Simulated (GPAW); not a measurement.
**Optical response of BiSe**

Aim: the dielectric function of BiSe, and the optical constants that follow from it.

Program: GPAW 26.7.0. Level of theory: DFT, RPBE, plane-wave PAW (GPAW data sets), scalar-relativistic, RPA, optical limit. Results are calculated unless marked as measured.

## 1. Set-up

The structure is cubic, space group Fm-3m (No. 225). Conventional cell: a = 5.990 Å, b = 5.990 Å, c = 5.990 Å, α = 90.00°, β = 90.00°, γ = 90.00°. Bi has 6 Se at 3.00 Å nearest. Nearest to Se lie 6 Bi at 3.00 Å. Farther neighbours and most contacts between anions are not listed.

Structure file:

```
Bi Se
1.0
     0.00000    2.99500    2.99500
     2.99500    0.00000    2.99500
     2.99500    2.99500    0.00000
Bi Se
1 1
Direct
  0.00000 0.00000 0.00000
  0.50000 0.50000 0.50000
```

## 2. Bands for the response

The response needs many more empty bands than the density does.

This step: DFT, RPBE, plane-wave PAW (GPAW data sets), scalar-relativistic, bands at fixed density (GPAW 26.7.0).

nscf.py

```python
from ase.dft.bandgap import bandgap
from gpaw import GPAW, FermiDirac

calc = GPAW('gs.gpw').fixed_density(kpts={'size': (12, 12, 12), 'gamma': True}, nbands=31, convergence={'bands': 25},
                                    occupations=FermiDirac(0.05), txt='nscf.txt')
print('gap (eV)', bandgap(calc, output=None)[0])
print('direct gap (eV)', bandgap(calc, direct=True, output=None)[0])
calc.write('full.gpw', mode='all')
```

The run is started by

```console
OMP_NUM_THREADS=1 python nscf.py
```

Numbers of over 12 decimals in the logs are rounded to 6 here.

What it wrote:

```text
Diagonalizing LCAO Hamiltonian
Converting LCAO to pw mode
convergence criteria:
- Maximum integral of absolute [eigenst]ate change: 4e-08 eV^2 / valence electron
maximum number of iterations: 150

SCF iterations
|iter     |      energy | eigst |  dens |
|iter:   1||             | +2.79 |       |
|iter:   2||             | +1.06 |       |
|iter:   3||             | -0.93 |       |
|iter:   4||             | -2.35 |       |
|iter:   5||             | -3.78 |       |
|iter:   6||             | -4.91 |       |
|iter:   7||             | -6.25 |       |
|iter:   8||             | -7.32 |       |
|iter:   9||             | -8.14c|       |
SCF steps: 9
  __  _  _
 | _ |_)|_||  |
 |__||  | ||/\| - 26.7.0

Versions:
  Python: 3.12.14
  ASE:    3.29.0
  Numpy:  2.5.5
  Scipy:  1.18.1
  Libxc:  7.0.0

Input parameters:
  mode=PW(ecut=450.000000),
  convergence={'bands': 25},
  gpts=array([21, 21, 21]),
  kpts=MonkhorstPack(size=(12, 12, 12), gamma=True),
  maxiter=150,
  nbands=31,
  occupations=Occupations(name='fermi-dirac', width=0.05, fixmagmom=False),
  parallel={},
  xc=XC(name='RPBE')

--- standard output ---
gap (eV) 0.0
direct gap (eV) 0.0
```

The job ended after 41 s (1 thread of Arm Neoverse V2, shared host; peak memory 0.2 GiB).

## 3. Dielectric function, RPA

Local fields let the induced charge screen the field inside the cell, which as a rule lowers ε, most along directions where the density is uneven.

This step: DFT, RPBE, plane-wave PAW (GPAW data sets), scalar-relativistic, RPA, optical limit (GPAW 26.7.0).

df.py

```python
from gpaw.response.df import DielectricFunction

df = DielectricFunction('full.gpw', frequencies={'type': 'nonlinear', 'domega0': 0.03, 'omega2': 8},
                        ecut=30,
                        eta=0.15,
                        nbands=25,
                        rate=0.05,
                        txt='df.txt')
for direction in ['x']:
    df.get_dielectric_function(xc='RPA', direction=direction, filename=f'df_{direction}.csv')
```

The run is started by

```console
OMP_NUM_THREADS=1 python df.py
```

What it wrote:

```text
Using integrator: PointIntegrator
NonLinearFrequencyDescriptor(from 0.000 to 44.848 eV, 451 points)
Nonperiodic BCs:  [False False False]
Using integrator: PointIntegrator
NonLinearFrequencyDescriptor(from 0.000 to 44.848 eV, 451 points)
Nonperiodic BCs:  [False False False]
Using integrator: PointIntegrator

Calculating chi0 body with:
    Ground state adapter containing:
    Number of spins: 1
    Number of kpoints: 1728
    Number of irreducible kpoints: 72
    Number of completely occupied states: 10
    Number of partially occupied states: 13

    Linear response parametrization:
    q_c: [0.0, 0.0, 0.0]
    Number of frequency points: 451
    Planewave cutoff: 30.0
    Number of bands: 25
    Number of planewaves: 15
    Broadening (eta): 0.15

Integrating chi0 body.

Symmetries of q_c:
    Direct symmetries (Uq -> q): 48
    Indirect symmetries (TUq -> q): 0
In total 48 allowed symmetries.

72 groups of equivalent kpoints. 95.833333% reduction.

Integral kind: spectral function

Calculating chi0 optical extensions with:
    Ground state adapter containing:
    Number of spins: 1
    Number of kpoints: 1728
    Number of irreducible kpoints: 72
    Number of completely occupied states: 10
    Number of partially occupied states: 13

    Linear response parametrization:
    Number of frequency points: 451
    Planewave cutoff: 30.0
    Number of bands: 25
    Number of planewaves: 15
    Broadening (eta): 0.15
Integrating chi0 head and wings.

Symmetries of q_c:
    Direct symmetries (Uq -> q): 48
    Indirect symmetries (TUq -> q): 0
In total 48 allowed symmetries.

72 groups of equivalent kpoints. 95.833333% reduction.

Integral kind: spectral function wings

Calculating drude chi0 with:
    Number of frequency points:451
    Plasma frequency decay rate: 0.05 eV

    Ground state adapter containing:
    Number of spins: 1
    Number of kpoints: 1728
    Number of irreducible kpoints: 72
    Number of completely occupied states: 10
    Number of partially occupied states: 13

Symmetries of q_c:
    Direct symmetries (Uq -> q): 48
    Indirect symmetries (TUq -> q): 0
In total 48 allowed symmetries.

72 groups of equivalent kpoints. 95.833333% reduction.

Integral kind: intraband
Plasma frequency:
[[5.8-0.j 0. -0.j 0. -0.j]
 [0. -0.j 5.8-0.j 0. +0.j]
 [0. -0.j 0. +0.j 5.8-0.j]]
```

It took 10 s on 1 thread; peak memory 0.23 GiB.

Some rows of df_x.csv (energy; Re and Im without local fields; Re and Im with them):

```text
0.000000, 13586.505705, -0.000000, 13584.845792, -0.000000
0.460735, -96.762768, 188.621371, -97.967153, 187.763980
0.943989, -65.327950, 36.230357, -65.948112, 35.625111
1.451455, -27.791276, 10.901481, -28.328315, 10.690204
1.984998, -8.661951, 6.601362, -9.449857, 6.281618
2.546682, -3.970044, 8.431225, -4.728223, 7.867424
3.138794, -6.270287, 10.474145, -6.371682, 9.747532
3.763875, -5.562062, 5.773756, -5.602565, 5.381861
4.424758, -3.180601, 3.141076, -3.514426, 2.891790
5.124608, -1.400235, 2.332539, -1.850345, 2.095136
5.866977, 0.318979, 2.608427, -0.333390, 2.105879
6.655862, 1.161334, 3.717009, 0.446069, 2.555895
7.495775, 0.966747, 4.806927, 0.774951, 2.963802
8.391833, -1.563789, 4.162078, -0.517103, 3.289210
9.349861, -1.608440, 2.275928, -1.033579, 2.043950
10.376517, -1.128185, 1.570421, -0.795523, 1.437920
11.479449, -0.709428, 1.485372, -0.297495, 1.188543
12.667487, -0.562887, 0.976589, -0.228709, 0.872576
13.950874, -0.410697, 0.810798, -0.040497, 0.799950
15.341572, -0.278200, 0.549828, -0.059116, 0.702585
16.853625, -0.023721, 0.401162, 0.225441, 0.415862
```

Sum at mesh points, not converged in k. Im ε, E ∥ x against photon energy; read off at these points:

| photon energy (eV) | Im ε, E ∥ x |
| --- | --- |
| 0.5 | 176 |
| 1.0 | 31.8 |
| 1.5 | 9.58 |
| 2.0 | 6.33 |
| 2.5 | 8.07 |
| 3.0 | 11.1 |
| 3.5 | 6.49 |
| 4.0 | 4.29 |
| 4.5 | 2.82 |
| 5.0 | 2.24 |
| 5.5 | 1.83 |
| 6.0 | 2.06 |
| 6.5 | 2.40 |
| 7.0 | 2.69 |
| 7.5 | 2.98 |
| 8.0 | 3.93 |
| 8.5 | 3.42 |
| 9.0 | 2.47 |
| 9.5 | 2.03 |
| 10.0 | 1.41 |
| 10.5 | 1.30 |
| 11.0 | 1.25 |
| 11.5 | 1.19 |
| 12.0 | 1.12 |
| 12.5 | 1.01 |
| 13.0 | 1.03 |
| 13.5 | 0.743 |
| 14.0 | 0.800 |
| 14.5 | 0.737 |
| 15.0 | 0.725 |
| 15.5 | 0.626 |
| 16.0 | 0.480 |
| 16.5 | 0.416 |
| 17.0 | 0.415 |

Values under 1 per cm are given as 1; sum at mesh points, not converged in k. Table of absorption coefficient, E ∥ x by photon energy:

| photon energy (eV) | absorption coefficient, E ∥ x (1/cm) |
| --- | --- |
| 0.492 | 6.2e5 |
| 1.010 | 7.9e5 |
| 1.486 | 7.9e5 |
| 1.985 | 6.5e5 |
| 2.508 | 6.9e5 |
| 3.018 | 9.0e5 |
| 3.510 | 9.8e5 |
| 3.980 | 9.5e5 |
| 4.516 | 8.9e5 |
| 4.981 | 8.2e5 |
| 5.515 | 6.8e5 |
| 6.021 | 6.7e5 |
| 6.494 | 6.6e5 |
| 6.985 | 7.5e5 |
| 7.496 | 8.1e5 |
| 8.026 | 1.2e6 |
| 8.516 | 1.3e6 |
| 9.023 | 1.3e6 |
| 9.483 | 1.2e6 |
| 10.026 | 1.1e6 |
| 10.519 | 1.1e6 |
| 11.029 | 1.0e6 |
| 11.479 | 1.0e6 |
| 12.023 | 1.0e6 |
| 12.504 | 1.1e6 |
| 13.000 | 1.0e6 |
| 13.512 | 9.1e5 |
| 14.040 | 9.1e5 |
| 14.493 | 8.9e5 |
| 14.960 | 9.1e5 |
| 15.536 | 8.9e5 |
| 16.031 | 8.1e5 |
| 16.541 | 6.1e5 |
| 16.959 | 5.9e5 |

Sum at mesh points, not converged in k. Im ε, E ∥ x against photon energy; read off at these points:

| photon energy (eV) | without local fields | with local fields |
| --- | --- | --- |
| 0.5 | 177 | 176 |
| 1.0 | 32.5 | 31.8 |
| 1.5 | 9.79 | 9.58 |
| 2.0 | 6.66 | 6.33 |
| 2.5 | 8.61 | 8.07 |
| 3.0 | 12.0 | 11.1 |
| 3.5 | 6.98 | 6.49 |
| 4.0 | 4.57 | 4.29 |
| 4.5 | 3.07 | 2.82 |
| 5.0 | 2.50 | 2.24 |
| 5.5 | 2.17 | 1.83 |
| 6.0 | 2.54 | 2.06 |
| 6.5 | 3.41 | 2.40 |
| 7.0 | 4.00 | 2.69 |
| 7.5 | 4.83 | 2.98 |
| 8.0 | 5.09 | 3.93 |
| 8.5 | 4.09 | 3.42 |
| 9.0 | 2.67 | 2.47 |
| 9.5 | 2.16 | 2.03 |
| 10.0 | 1.56 | 1.41 |
| 10.5 | 1.47 | 1.30 |
| 11.0 | 1.57 | 1.25 |
| 11.5 | 1.49 | 1.19 |
| 12.0 | 1.27 | 1.12 |
| 12.5 | 1.02 | 1.01 |
| 13.0 | 1.03 | 1.03 |
| 13.5 | 0.782 | 0.743 |
| 14.0 | 0.812 | 0.800 |
| 14.5 | 0.724 | 0.737 |
| 15.0 | 0.607 | 0.725 |
| 15.5 | 0.534 | 0.626 |
| 16.0 | 0.379 | 0.480 |
| 16.5 | 0.435 | 0.416 |
| 17.0 | 0.397 | 0.415 |

Sum at mesh points, not converged in k. The reflectivity at normal incidence, E ∥ x by photon energy; read off at these points:

photon energy (eV), reflectivity at normal incidence, E ∥ x (%) and a bar from the least value:
```
     0.50       87.0 #############################
     1.00       88.5 ##############################
     1.50       87.8 ##############################
     2.00       71.5 ########################
     2.50       56.3 ##################
     3.00       54.8 #################
     3.50       62.3 ####################
     3.85       62.6 ####################
     4.00       60.1 ###################
     4.50       57.7 ##################
     5.00       48.9 ###############
     5.50       34.8 ##########
     6.00       24.9 ######
     6.50       17.8 ###
     7.00       19.3 ####
     7.50       19.0 ####
     8.00       29.8 ########
     8.50       31.2 ########
     9.00       36.7 ##########
     9.50       35.8 ##########
     9.68       37.9 ###########
    10.00       35.7 ##########
    10.50       33.8 #########
    11.00       25.0 ######
    11.50       23.9 #####
    12.00       25.1 ######
    12.50       27.2 #######
    13.00       21.9 #####
    13.50       22.9 #####
    14.00       18.4 ###
    14.50       17.5 ###
    15.00       17.4 ###
    15.50       19.6 ####
    16.00       23.2 #####
    16.50       12.2 #
    17.00        9.8
```

The loss function −Im 1/ε at q → 0, E ∥ x has structure finer than the step of the table below, so its rows give means over 0.5 eV, whole bins alone (the curve runs from 0.305 to 17.2 eV). Peaks (eV: height): 16.13: 2.48.

Sum at mesh points, not converged in k. The loss function −Im 1/ε at q → 0, E ∥ x by energy loss; means over each step:

| energy loss (eV) | loss function −Im 1/ε at q → 0, E ∥ x |
| --- | --- |
| 1.0 | 0.00725 |
| 1.5 | 0.0140 |
| 2.0 | 0.0540 |
| 2.5 | 0.0901 |
| 3.0 | 0.0798 |
| 3.5 | 0.0820 |
| 4.0 | 0.102 |
| 4.5 | 0.148 |
| 5.0 | 0.244 |
| 5.5 | 0.413 |
| 6.0 | 0.489 |
| 6.5 | 0.416 |
| 7.0 | 0.361 |
| 7.5 | 0.320 |
| 8.0 | 0.269 |
| 8.5 | 0.286 |
| 9.0 | 0.324 |
| 9.5 | 0.391 |
| 10.0 | 0.507 |
| 10.5 | 0.596 |
| 11.0 | 0.742 |
| 11.5 | 0.776 |
| 12.0 | 0.821 |
| 12.5 | 0.922 |
| 13.0 | 0.984 |
| 13.5 | 1.22 |
| 14.0 | 1.24 |
| 14.5 | 1.32 |
| 15.0 | 1.36 |
| 15.5 | 1.54 |
| 16.0 | 2.06 |
| 16.5 | 2.05 |

From ε follow the optical constants at some laser and lamp lines:

| wavelength (nm) | n | k | R (%) | 1/α |
| --- | --- | --- | --- | --- |
| 1550 | 3.18 | 10.120 | 89.4 | 12 nm |
| 1064 | 1.71 | 6.944 | 87.7 | 12 nm |
| 800 | 0.88 | 4.916 | 87.3 | 13 nm |
| 633 | 0.95 | 3.323 | 74.5 | 15 nm |
| 405 | 1.79 | 2.982 | 57.0 | 11 nm |
| 308 | 0.92 | 2.336 | 59.8 | 10 nm |
| 193 | 1.17 | 0.973 | 17.2 | 16 nm |

A polished face would reflect 60 % of daylight and look faintly orange (CIE x = 0.340, y = 0.345 under D65).

## 4. What came out

At this level (RPBE, RPA) BiSe is a metal. The mesh is too coarse to trust the carriers' weight, the reflectivity or the colour to better than tens of per cent. A polished face would reflect 60 % of daylight and look faintly orange (CIE x = 0.340, y = 0.345 under D65). The carriers' damping of 0.05 eV is typed, not computed; it shapes the response at the lowest energies. Spin-orbit coupling is left out although heavy atoms are present. The curves end at 17 eV, about where the summed bands run out. GPAW's carrier term has the form −ωp²/(ω + i·rate)², which damps like twice the rate and fails at low energy, so the curves leave the lowest energies out. The sum runs over mesh points 0.15 Å⁻¹ apart with no interpolation, so peaks are partly noise of the mesh, and the Drude plasma energy, a sum over the Fermi surface, isn't converged.

[Machine, clock and banner lines and Python warnings are left out of the logs.]

[Logs are printed without paths, hosts, clocks, repeated set-up lines and the standing remarks that a program may print on its own settings, such as how far it seeks lower states.]

[Hosts, paths, dates, database ids (printed as entryN), source tags and the programs' standing remarks are cut or masked in the printed files.]
